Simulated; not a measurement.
# Magnetic state of EuFe2As2 from several starts

Does EuFe2As2 prefer parallel or opposed moments?

Program: an electronic-structure code. Level of theory: LDA with U = 6 eV on Eu f; plane-wave spin-polarised DFT, collinear, default PAW files, self-consistent single point. Results are calculated unless marked as measured.

### Step 1. Starting point

It takes space group I4/mmm (No. 139, tetragonal). The conventional cell has a = 3.906 Å, b = 3.906 Å, c = 12.125 Å, α = 90.00°, β = 90.00°, γ = 90.00°. Eu has 8 As at 3.23 Å and 8 Fe at 3.61 Å nearest. Fe has 4 As at 2.38 Å and 4 Fe at 2.76 Å and 4 Eu at 3.61 Å nearest. Nearest to As lie 4 Fe at 2.38 Å and 4 Eu at 3.23 Å. Farther neighbours are not listed.

### Step 2. Order 1, typed as ferro +++

The first start has every moment pointing the same way.

Input file input.yaml:

```yaml
crystal:
  lattice:
    - [-1.9531, 1.9531, 6.06235]
    - [1.9531, -1.9531, 6.06235]
    - [1.9531, 1.9531, -6.06235]
  atoms:
    - { symbol: Eu, position: [0.0, 0.0, 0.0], spin: 7.0 }
    - { symbol: Fe, position: [0.25, 0.75, 0.5], spin: 2.8 }
    - { symbol: Fe, position: [0.75, 0.25, 0.5], spin: 2.8 }
    - { symbol: As, position: [0.3625, 0.3625, 0.0] }
    - { symbol: As, position: [0.6375, 0.6375, 0.0] }
magnetization:
  spin_polarized: true
kpoints:
  mp_grid: { grid: [14, 14, 14] }
hamiltonian:
  xc: lda
  hubbard:
    sites: [{ species: Eu, l: f, u_eff: 6.0 }]
    projectors: ortho-atomic
scf:
  occupations: { method: fermi_dirac, width: 0.1 }
  lower_state_search: "off"
checkpoint:
  write: ground.run
  compress: false
  write_wavefunctions: false
  write_every: 100000
```

On the command line:

```sh
> dft run input.yaml --threads 4 --pin off --max-ram 8192MiB --backend cpu --events-out ev --progress --plain --runs-dir out
```

Numbers of over 12 decimals in the logs are rounded to 6 here.

The log of the run:

```text
basis.fft_grid_basis auto: the FFT boxes are laid along the combinations [[1, 0, 1], [0, 1, 1], [0, 0, 1]] of the cell's own vectors, 3.906, 3.906 and 6.662 Å long. The dense box has 27×27×45 points. Along the cell's own vectors, as sized, it would have 45×45×45, 2.78 times as many. Of the 16 symmetry operations that the crystal satisfies within crystal.symmetry.tolerance (time reversal apart; of a slab, those that k [...]
Engine: dft, aarch64-unknown-linux-gnu
Pseudopotentials: kind: paw
Pseudopotential: Eu, paw, valence charge 17, recommended cutoff 420 eV (normal), Eu.paw
Pseudopotential: Fe, paw, valence charge 16, recommended cutoff 420 eV (normal), Fe.paw
Pseudopotential: As, paw, valence charge 15, recommended cutoff 420 eV (normal), As.paw
Functional definition: SPW92
  exchange = slater_x
  correlation = pw_c
Crystal: 5 atoms, lattice volume = 92.502 Å³
Basis set: ecut = 420 eV, 1849 PW (Γ), FFT grids on a1+a3, a2+a3, a3
Bands: 55, of which v1, the nominal top of the filled ones, is band 40 counted from 1 (39 counted from 0)
Symmetry: 16 space group operations
Space group: I4/mmm (ITA 139), of the structure as read, at distance tolerance 4.5e-5 Å
Magnetic group: BNS 139.531 (UNI 1191), of the structure as read, at distance tolerance 4.5e-5 Å
k-points: 244 of 2744
Non-local potential: Eu, projectors of the file, l = 0: 3, l = 1: 2, l = 2: 2, l = 3: 3
Non-local potential: Fe, projectors of the file, l = 0: 3, l = 1: 2, l = 2: 3, l = 3: 1
Non-local potential: As, projectors of the file, l = 0: 2, l = 1: 2, l = 2: 3, l = 3: 1
PAW form: soft (Blöchl's): semilocal exchange-correlation on the pseudo side does not see the compensation charge
PAW frozen core: Eu, regenerated for the run's functional, and the local potential with it (the file was generated under x = pbe(κ = 0.804, μ = 0.219515), c = pbe(β = 0.066725))
PAW frozen core: Fe, regenerated for the run's functional, and the local potential with it (the file was generated under x = pbe(κ = 0.804, μ = 0.219515), c = pbe(β = 0.066725))
PAW frozen core: As, regenerated for the run's functional, and the local potential with it (the file was generated under x = pbe(κ = 0.804, μ = 0.219515), c = pbe(β = 0.066725))
PAW one-centre angular grid: Eu, 590 points (default); XC on 64 Gauss nodes
PAW one-centre angular grid: Fe, 590 points (default); XC on 64 Gauss nodes
PAW one-centre angular grid: As, 590 points (default); XC on 64 Gauss nodes
Initial density: superposition of atomic densities (chi_scale 0.1, normalization cell)
Starting moments: Σ|m| = 12.6 μB on 3 of 5 sites
Initial wavefunctions: pseudopotential atomic-orbital guess
Functional: x = slater, c = lda
SCF iter   1: F=—  HF=-26954.225774 eV  |F-HF|=—  |Δ(HF+E_count)|=         —  Δρ=2.16e-1 (↑2.16e-1 ↓1.77e-1)  dr2=1.02e1  dr2_m=3.16e1  M=10.658 μB ∫|m|=10.956 μB  β_m=0.30  ethr=3.10e-3  ⟨swp⟩=5.9  Hψ=89874  notcnv=0  defer=70
preconditioner: auto → Kerker (q_TF=auto, 2.657 Å⁻¹)  [metal: Δε(μ)=0.001 eV  Ē_g=10.215 eV  σ=0.100 eV  W_gap=0.00  n_scr=32 (ndim 8)  ℏωp=24.7 eV  f_vac=0.000  D(μ)=6.31/eV (n_scr^D=62)]
spin=Collinear: Kerker preconditioning applied to the charge; magnetization (m = ρ↑ − ρ↓) channel mixes plain (no charge-response kernel on spin).
SCF iter   2: F=—  HF=-26954.625728 eV  |F-HF|=—  |Δ(HF+E_count)|=   4.00e-1  Δρ=1.52e-1 (↑1.52e-1 ↓1.15e-1)  dr2=2.10e0  dr2_m=1.47e1  M=11.100 μB ∫|m|=11.365 μB  β_m=0.30  ethr=3.10e-3  ⟨swp⟩=3.2  Hψ=51689  notcnv=0  defer=2348
SCF iter   3: F=—  HF=-26955.021168 eV  |F-HF|=—  |Δ(HF+E_count)|=   3.95e-1  Δρ=1.02e-1 (↑1.02e-1 ↓8.55e-2)  dr2=1.81e0  dr2_m=7.35e0  M=10.616 μB ∫|m|=10.951 μB  β_m=0.30  ethr=2.66e-3  ⟨swp⟩=3.0  Hψ=43492  notcnv=0  defer=2547
SCF iter   4: F=—  HF=-26955.053443 eV  |F-HF|=—  |Δ(HF+E_count)|=   3.23e-2  Δρ=6.39e-2 (↑5.67e-2 ↓6.39e-2)  dr2=3.02e-1  dr2_m=3.06e0  M=10.618 μB ∫|m|=10.953 μB  β_m=0.30  ethr=2.29e-3  ⟨swp⟩=3.0  Hψ=45476  notcnv=0  defer=2501
SCF iter   5: F=—  HF=-26955.308229 eV  |F-HF|=—  |Δ(HF+E_count)|=   2.55e-1  Δρ=5.97e-2 (↑5.97e-2 ↓4.43e-2)  dr2=2.47e-1  dr2_m=2.28e0  M=10.597 μB ∫|m|=10.943 μB  β_m=0.30  ethr=3.82e-4  ⟨swp⟩=3.4  Hψ=56307  notcnv=0  defer=2534
SCF iter   6: F=—  HF=-26955.227426 eV  |F-HF|=—  |Δ(HF+E_count)|=   8.08e-2  Δρ=3.42e-2 (↑3.19e-2 ↓3.42e-2)  dr2=1.19e-2  dr2_m=9.22e-1  M=10.459 μB ∫|m|=10.817 μB  β_m=0.30  ethr=3.13e-4  ⟨swp⟩=3.3  Hψ=51379  notcnv=0  defer=2515
SCF iter   7: F=—  HF=-26955.266731 eV  |F-HF|=—  |Δ(HF+E_count)|=   3.93e-2  Δρ=2.66e-2 (↑2.38e-2 ↓2.66e-2)  dr2=2.32e-2  dr2_m=5.39e-1  M=10.277 μB ∫|m|=10.654 μB  β_m=0.30  ethr=1.50e-5  ⟨swp⟩=2.5  Hψ=52279  notcnv=0  defer=2505
SCF iter   8: F=—  HF=-26955.292798 eV  |F-HF|=—  |Δ(HF+E_count)|=   2.61e-2  Δρ=2.09e-2 (↑2.00e-2 ↓2.09e-2)  dr2=8.51e-3  dr2_m=3.53e-1  M=10.150 μB ∫|m|=10.536 μB  β_m=0.30  ethr=1.50e-5  ⟨swp⟩=1.6  Hψ=33310  notcnv=0  defer=2499
SCF iter   9: F=—  HF=-26955.312300 eV  |F-HF|=—  |Δ(HF+E_count)|=   1.95e-2  Δρ=1.66e-2 (↑1.64e-2 ↓1.66e-2)  dr2=2.18e-3  dr2_m=2.30e-1  M=10.051 μB ∫|m|=10.438 μB  β_m=0.30  ethr=1.08e-5  ⟨swp⟩=2.0  Hψ=37342  notcnv=0  defer=2498
SCF iter  10: F=—  HF=-26955.327657 eV  |F-HF|=—  |Δ(HF+E_count)|=   1.54e-2  Δρ=1.54e-2 (↑1.54e-2 ↓1.52e-2)  dr2=2.02e-3  dr2_m=1.98e-1  M=9.905 μB ∫|m|=10.298 μB  β_m=0.30  ethr=2.76e-6  ⟨swp⟩=2.0  Hψ=40866  notcnv=0  defer=2497
[...]
spin-set hold released at iteration 15 (site moments' squared step at or under half its running peak, from the soft ceiling on): the magnetisation degrees of freedom join the quasi-Newton model from the next iteration; the mixer history was flushed
[...]
SCF iter  20: F=—  HF=-26955.487134 eV  |F-HF|=—  |Δ(HF+E_count)|=   6.90e-3  Δρ=4.22e-3 (↑4.22e-3 ↓1.43e-3)  dr2=3.67e-3  dr2_m=5.14e-3  M=7.925 μB ∫|m|=8.107 μB  β_m=0.74  ethr=1.19e-6  ⟨swp⟩=3.0  Hψ=57484  notcnv=0  defer=2444
SCF iter  21: F=—  HF=-26955.488963 eV  |F-HF|=—  |Δ(HF+E_count)|=   1.83e-3  Δρ=1.32e-3 (↑1.32e-3 ↓1.13e-3)  dr2=4.07e-3  dr2_m=5.96e-4  M=8.030 μB ∫|m|=8.227 μB  β_m=0.87  ethr=1.19e-6  ⟨swp⟩=2.1  Hψ=43324  notcnv=0  defer=2444
SCF iter  22: F=—  HF=-26955.489107 eV  |F-HF|=—  |Δ(HF+E_count)|=   1.43e-4  Δρ=9.00e-4 (↑6.33e-4 ↓9.00e-4)  dr2=1.82e-3  dr2_m=1.11e-4  M=8.048 μB ∫|m|=8.245 μB  β_m=0.73  ethr=1.19e-6  ⟨swp⟩=2.0  Hψ=32409  notcnv=0  defer=2444
SCF iter  23: F=—  HF=-26955.488932 eV  |F-HF|=—  |Δ(HF+E_count)|=   1.75e-4  Δρ=3.64e-4 (↑1.58e-4 ↓3.64e-4)  dr2=1.65e-4  dr2_m=3.47e-5  M=8.045 μB ∫|m|=8.239 μB  β_m=0.71  ethr=1.19e-6  ⟨swp⟩=2.0  Hψ=31361  notcnv=0  defer=2444
SCF iter  24: F=—  HF=-26955.488920 eV  |F-HF|=—  |Δ(HF+E_count)|=   1.26e-5  Δρ=4.08e-5 (↑4.08e-5 ↓3.98e-5)  dr2=4.15e-6  dr2_m=6.50e-7  M=8.030 μB ∫|m|=8.221 μB  β_m=0.85  ethr=2.09e-7  ⟨swp⟩=1.8  Hψ=30744  notcnv=0  defer=2444
SCF iter  25: F=—  HF=-26955.488920 eV  |F-HF|=—  |Δ(HF+E_count)|=   2.60e-8  Δρ=5.34e-5 (↑4.21e-5 ↓5.34e-5)  dr2=8.73e-6  dr2_m=1.15e-7  M=8.030 μB ∫|m|=8.222 μB  β_m=0.85  ethr=5.25e-9  ⟨swp⟩=2.3  Hψ=46187  notcnv=0  defer=2442
SCF iter  26: F=—  HF=-26955.488919 eV  |F-HF|=—  |Δ(HF+E_count)|=   8.38e-7  Δρ=1.15e-5 (↑1.15e-5 ↓6.17e-6)  dr2=1.99e-7  dr2_m=2.84e-8  M=8.030 μB ∫|m|=8.221 μB  β_m=0.93  ethr=5.25e-9  ⟨swp⟩=2.3  Hψ=33513  notcnv=0  defer=2442
iter 27 met the thresholds in force, and the SCF goes on: an eigenvalue changes by 1.14 meV, over its tolerance of 0.50 meV (output.eigenvalues, Limitations)
SCF iter  27: F=-26955.488919 eV  HF=-26955.488919 eV  |F-HF|=9.54e-8  |Δ(HF+E_count)|=   2.27e-8  Δρ=5.87e-6 (↑5.87e-6 ↓2.67e-6)  dr2=7.79e-8  dr2_m=5.25e-9  M=8.031 μB ∫|m|=8.222 μB  β_m=0.77  ethr=1.27e-10  ⟨swp⟩=11.1  Hψ=106675  notcnv=0
SCF iter  28: F=-26955.488919 eV  HF=-26955.488919 eV  |F-HF|=2.50e-9  |Δ(HF+E_count)|=   1.05e-8  Δρ=2.18e-6 (↑1.26e-6 ↓2.18e-6)  dr2=3.59e-9  dr2_m=2.00e-9  M=8.031 μB ∫|m|=8.222 μB  ethr=9.86e-11  ⟨swp⟩=1.6  Hψ=69163  notcnv=0
SCF 1 converged in 28 iterations: F = -26955.488919 eV  dr2 = 3.59e-9
  greatest PAW one-centre occupation: 1.002 electrons in one spin orbital (limit 2), on the Fe atom at site 2 (counted from 0), in its partial waves of l = 1
SCF converged after 28 iterations
an eigenvalue changed by more than its tolerance at an iteration that met the thresholds in force, so the SCF went on 1 time: the last check found none over its tolerance
Magnetization: 8.0311 μB (43.5156 up, 35.4844 down)
Absolute magnetization: 8.2193 μB (∫|ρ↑−ρ↓|, with the PAW one-centre terms)
Spin contamination: 0.0380 ħ² per cell (⟨S²⟩ above its minimum at these occupations)
Per-site moments (μB) at R_I (Å): [(6.926519, 1.330821), (0.485889, 0.982683), (0.485889, 0.982683), (-0.033209, 0.982683), (-0.033209, 0.982683)]
Free energy (F): -26955.488919 eV
Harris-Foulkes:  -26955.488919 eV  (|F-HF|=2.50e-9)
Internal energy: -26955.321363 eV  (E = F + TS)
E sigma→0 (E₀):  -26955.405141 eV
Entropy (-TS):   -0.167556 eV (-33.511 meV/atom)
Fermi energy:    13.412743 eV
--- Per-component energies (eV) ---
  E_band       = -922.490119
  E_kinetic    = 1265.398288
  E_local      = -10845.936905  (includes V_loc(G=0)·N_el)
  E_nonlocal   = -396.810693
  E_hartree    = 5059.959004
  E_xc         = -567.753987
  E_vxc        = -664.816266  (∫ρ·V_xc dr)
  E_hubbard    = 0.204422  (on-site DFT+U / exact-exchange correction)
  E_vhub       = -20.450777  (the Hubbard potential's part of the band-sum identity)
  E_paw        = -12313.499267  (= ΣΔE_a)
  E_vpaw       = -379.794312  (= ΣTr[D̂ρ^β])
  E_aug_tail   = 0.001574  (compensation charges beyond the density's cutoff)
  E_ewald      = -9162.972219
  E_core_change = 6.088420  (= ΣΔE_core)
  E_smearing   = -0.167556  (= −TS)
  E_closure    = 0.000000  (closes the sum)
  Σ components = -26955.488919   (vs F -26955.488919, Δ=0.00e0)
Occupation matrices written to <dir>
```

Run time: 89 s. Hardware: 4 threads of Arm Neoverse V2, shared host; peak memory 2 GiB; 5.6 min of CPU time.

In the SCF lines HF is the Harris–Foulkes energy and dr2 the Hartree energy of the density residual, in eV; the loop may stop once dr2 is under the threshold and the program's other checks hold. Hψ counts applications of the Hamiltonian.

Site moment by atom:

```csv
atom,site moment (μB)
Eu1,6.93
Fe2,0.49
Fe3,0.49
As4,-0.03
As5,-0.03
```

The run ends ferromagnetic, with moments up to 6.93 μB.

### Step 3. Order 2, typed as ferri ++−

Opposed moments come next; the k mesh has the same density, so that energies compare.

input.yaml: that of step 2 with these lines changed.

```diff
@@ -8,3 +8,3 @@
     - { symbol: Fe, position: [0.25, 0.75, 0.5], spin: 2.8 }
-    - { symbol: Fe, position: [0.75, 0.25, 0.5], spin: 2.8 }
+    - { symbol: Fe, position: [0.75, 0.25, 0.5], spin: -2.8 }
     - { symbol: As, position: [0.3625, 0.3625, 0.0] }
```

The log of the run:

```text
[...]
Crystal: 5 atoms, lattice volume = 92.502 Å³
Basis set: ecut = 420 eV, 1849 PW (Γ), FFT grids on a1+a3, a2+a3, a3
Bands: 55, of which v1, the nominal top of the filled ones, is band 40 counted from 1 (39 counted from 0)
Symmetry: 8 space group operations
[...]
k-points: 244 of 2744 (time reversal used)
[...]
Starting moments: Σ|m| = 12.6 μB on 3 of 5 sites
[...]
SCF iter   1: F=—  HF=-26954.639026 eV  |F-HF|=—  |Δ(HF+E_count)|=         —  Δρ=2.23e-1 (↑2.23e-1 ↓1.71e-1)  dr2=1.11e1  dr2_m=3.19e1  M=7.167 μB ∫|m|=10.854 μB  β_m=0.30  ethr=3.10e-3  ⟨swp⟩=5.9  Hψ=90731  notcnv=0  defer=97
[...]
SCF iter  10: F=—  HF=-26955.478848 eV  |F-HF|=—  |Δ(HF+E_count)|=   7.61e-3  Δρ=1.08e-2 (↑1.08e-2 ↓9.64e-3)  dr2=3.30e-3  dr2_m=8.81e-2  M=7.149 μB ∫|m|=10.612 μB  β_m=0.30  ethr=8.03e-6  ⟨swp⟩=1.6  Hψ=33040  notcnv=0  defer=2675
[...]
spin-set hold released at iteration 10 (site moments contracting): the magnetisation degrees of freedom join the quasi-Newton model from the next iteration; the mixer history was flushed
SCF iter  11: F=—  HF=-26955.484491 eV  |F-HF|=—  |Δ(HF+E_count)|=   5.64e-3  Δρ=1.07e-2 (↑6.92e-3 ↓1.07e-2)  dr2=3.62e-2  dr2_m=6.14e-2  M=7.083 μB ∫|m|=10.555 μB  β_m=0.65  ethr=4.18e-6  ⟨swp⟩=2.0  Hψ=34065  notcnv=0  defer=2672
[...]
SCF iter  26: F=-26955.504881 eV  HF=-26955.504881 eV  |F-HF|=2.94e-8  |Δ(HF+E_count)|=   1.11e-8  Δρ=2.90e-6 (↑2.14e-6 ↓2.90e-6)  dr2=3.27e-8  dr2_m=2.12e-9  M=7.110 μB ∫|m|=9.747 μB  ethr=1.27e-10  ⟨swp⟩=10.0  Hψ=113992  notcnv=0
SCF 1 converged in 26 iterations: F = -26955.504881 eV  dr2 = 3.27e-8
[...]
SCF converged after 26 iterations
Magnetization: 7.1103 μB (43.0551 up, 35.9449 down)
Absolute magnetization: 9.7478 μB (∫|ρ↑−ρ↓|, with the PAW one-centre terms)
[...]
Per-site moments (μB) at R_I (Å): [(6.927993, 1.330821), (1.206557, 0.982683), (-1.178034, 0.982683), (-0.013593, 0.982683), (-0.013593, 0.982683)]
Free energy (F): -26955.504881 eV
[...]
Internal energy: -26955.332646 eV  (E = F + TS)
E sigma→0 (E₀):  -26955.418763 eV
Entropy (-TS):   -0.172236 eV (-34.447 meV/atom)
Fermi energy:    13.464560 eV
[...]
Occupation matrices written to <dir>
```

It took 2.2 min on 4 threads; peak memory 2.1 GiB; 8.3 min of CPU time.

Site moment by atom:

```
atom  site moment (μB)
 Eu1              6.93
 Fe2              1.21
 Fe3             -1.18
 As4             -0.01
 As5             -0.01
```

The run ends ferrimagnetic, with moments up to 6.93 μB, 3.19 meV an atom below the first run in free energy.

### Step 4. Order 3, typed as antiferro q=(1/2,1/2,1/2) +−+−−+

Wavevectors q are in fractions of the reciprocal vectors of the first cell as typed.

The cell is doubled to 10 atoms to hold this order.

input.yaml, the sections that differ from step 3:

```yaml
crystal:
  lattice:
    - [-3.9062, 3.9062, 12.1247]
    - [0.0, 0.0, 12.1247]
    - [0.0, 3.9062, 0.0]
  atoms:
    - { symbol: Eu, position: [0.0, 0.0, 0.0], spin: 7.0 }
    - { symbol: Eu, position: [0.5, 0.0, 0.0], spin: -7.0 }
    - { symbol: Fe, position: [0.5, 0.75, 0.5], spin: 2.8 }
    - { symbol: Fe, position: [0.0, 0.75, 0.5], spin: -2.8 }
    - { symbol: Fe, position: [0.0, 0.25, 0.5], spin: -2.8 }
    - { symbol: Fe, position: [0.5, 0.25, 0.5], spin: 2.8 }
    - { symbol: As, position: [0.0, 0.3625, 0.0] }
    - { symbol: As, position: [0.5, 0.3625, 0.0] }
    - { symbol: As, position: [0.0, 0.6375, 0.0] }
    - { symbol: As, position: [0.5, 0.6375, 0.0] }
kpoints:
  mp_grid: { grid: [7, 14, 14] }
# magnetization, hamiltonian, scf, checkpoint: as in step 3
```

The log of the run:

```text
[...]
Crystal: 10 atoms, lattice volume = 185.004 Å³
Basis set: ecut = 420 eV, 3665 PW (Γ)
Bands: 110, of which v1, the nominal top of the filled ones, is band 79 counted from 1 (78 counted from 0)
Symmetry: 8 space group operations
[...]
k-points: 256 of 1372
[...]
Starting moments: Σ|m| = 25.2 μB on 6 of 10 sites
[...]
Free energy (F): -53910.989431 eV
[...]
Internal energy: -53910.629337 eV  (E = F + TS)
E sigma→0 (E₀):  -53910.809384 eV
Entropy (-TS):   -0.360094 eV (-36.009 meV/atom)
Fermi energy:    13.445441 eV
[...]
Occupation matrices written to <dir>
[key lines of the parts left out:]
SCF converged after 20 iterations
Magnetization: 0.0000 μB (79.0000 up, 79.0000 down)
```

Wall time 3.2 min (4 threads); peak memory 6.3 GiB; 12 min of CPU time.

[end of part 1 of 2]

[Logs and program files are shortened in this print: banners, set-up blocks, solver, clock and traceback lines can be left out without a mark of their own.]

[Logs are printed without paths, hosts, clocks, repeated set-up lines and the standing remarks that a program may print on its own settings, such as how far it seeks lower states.]

[Hosts, paths, dates, database ids (printed as entryN), source tags and the programs' standing remarks are cut or masked in the printed files.]

[Where a cell is said to come from a database of computed structures, the database is the Materials Project.]
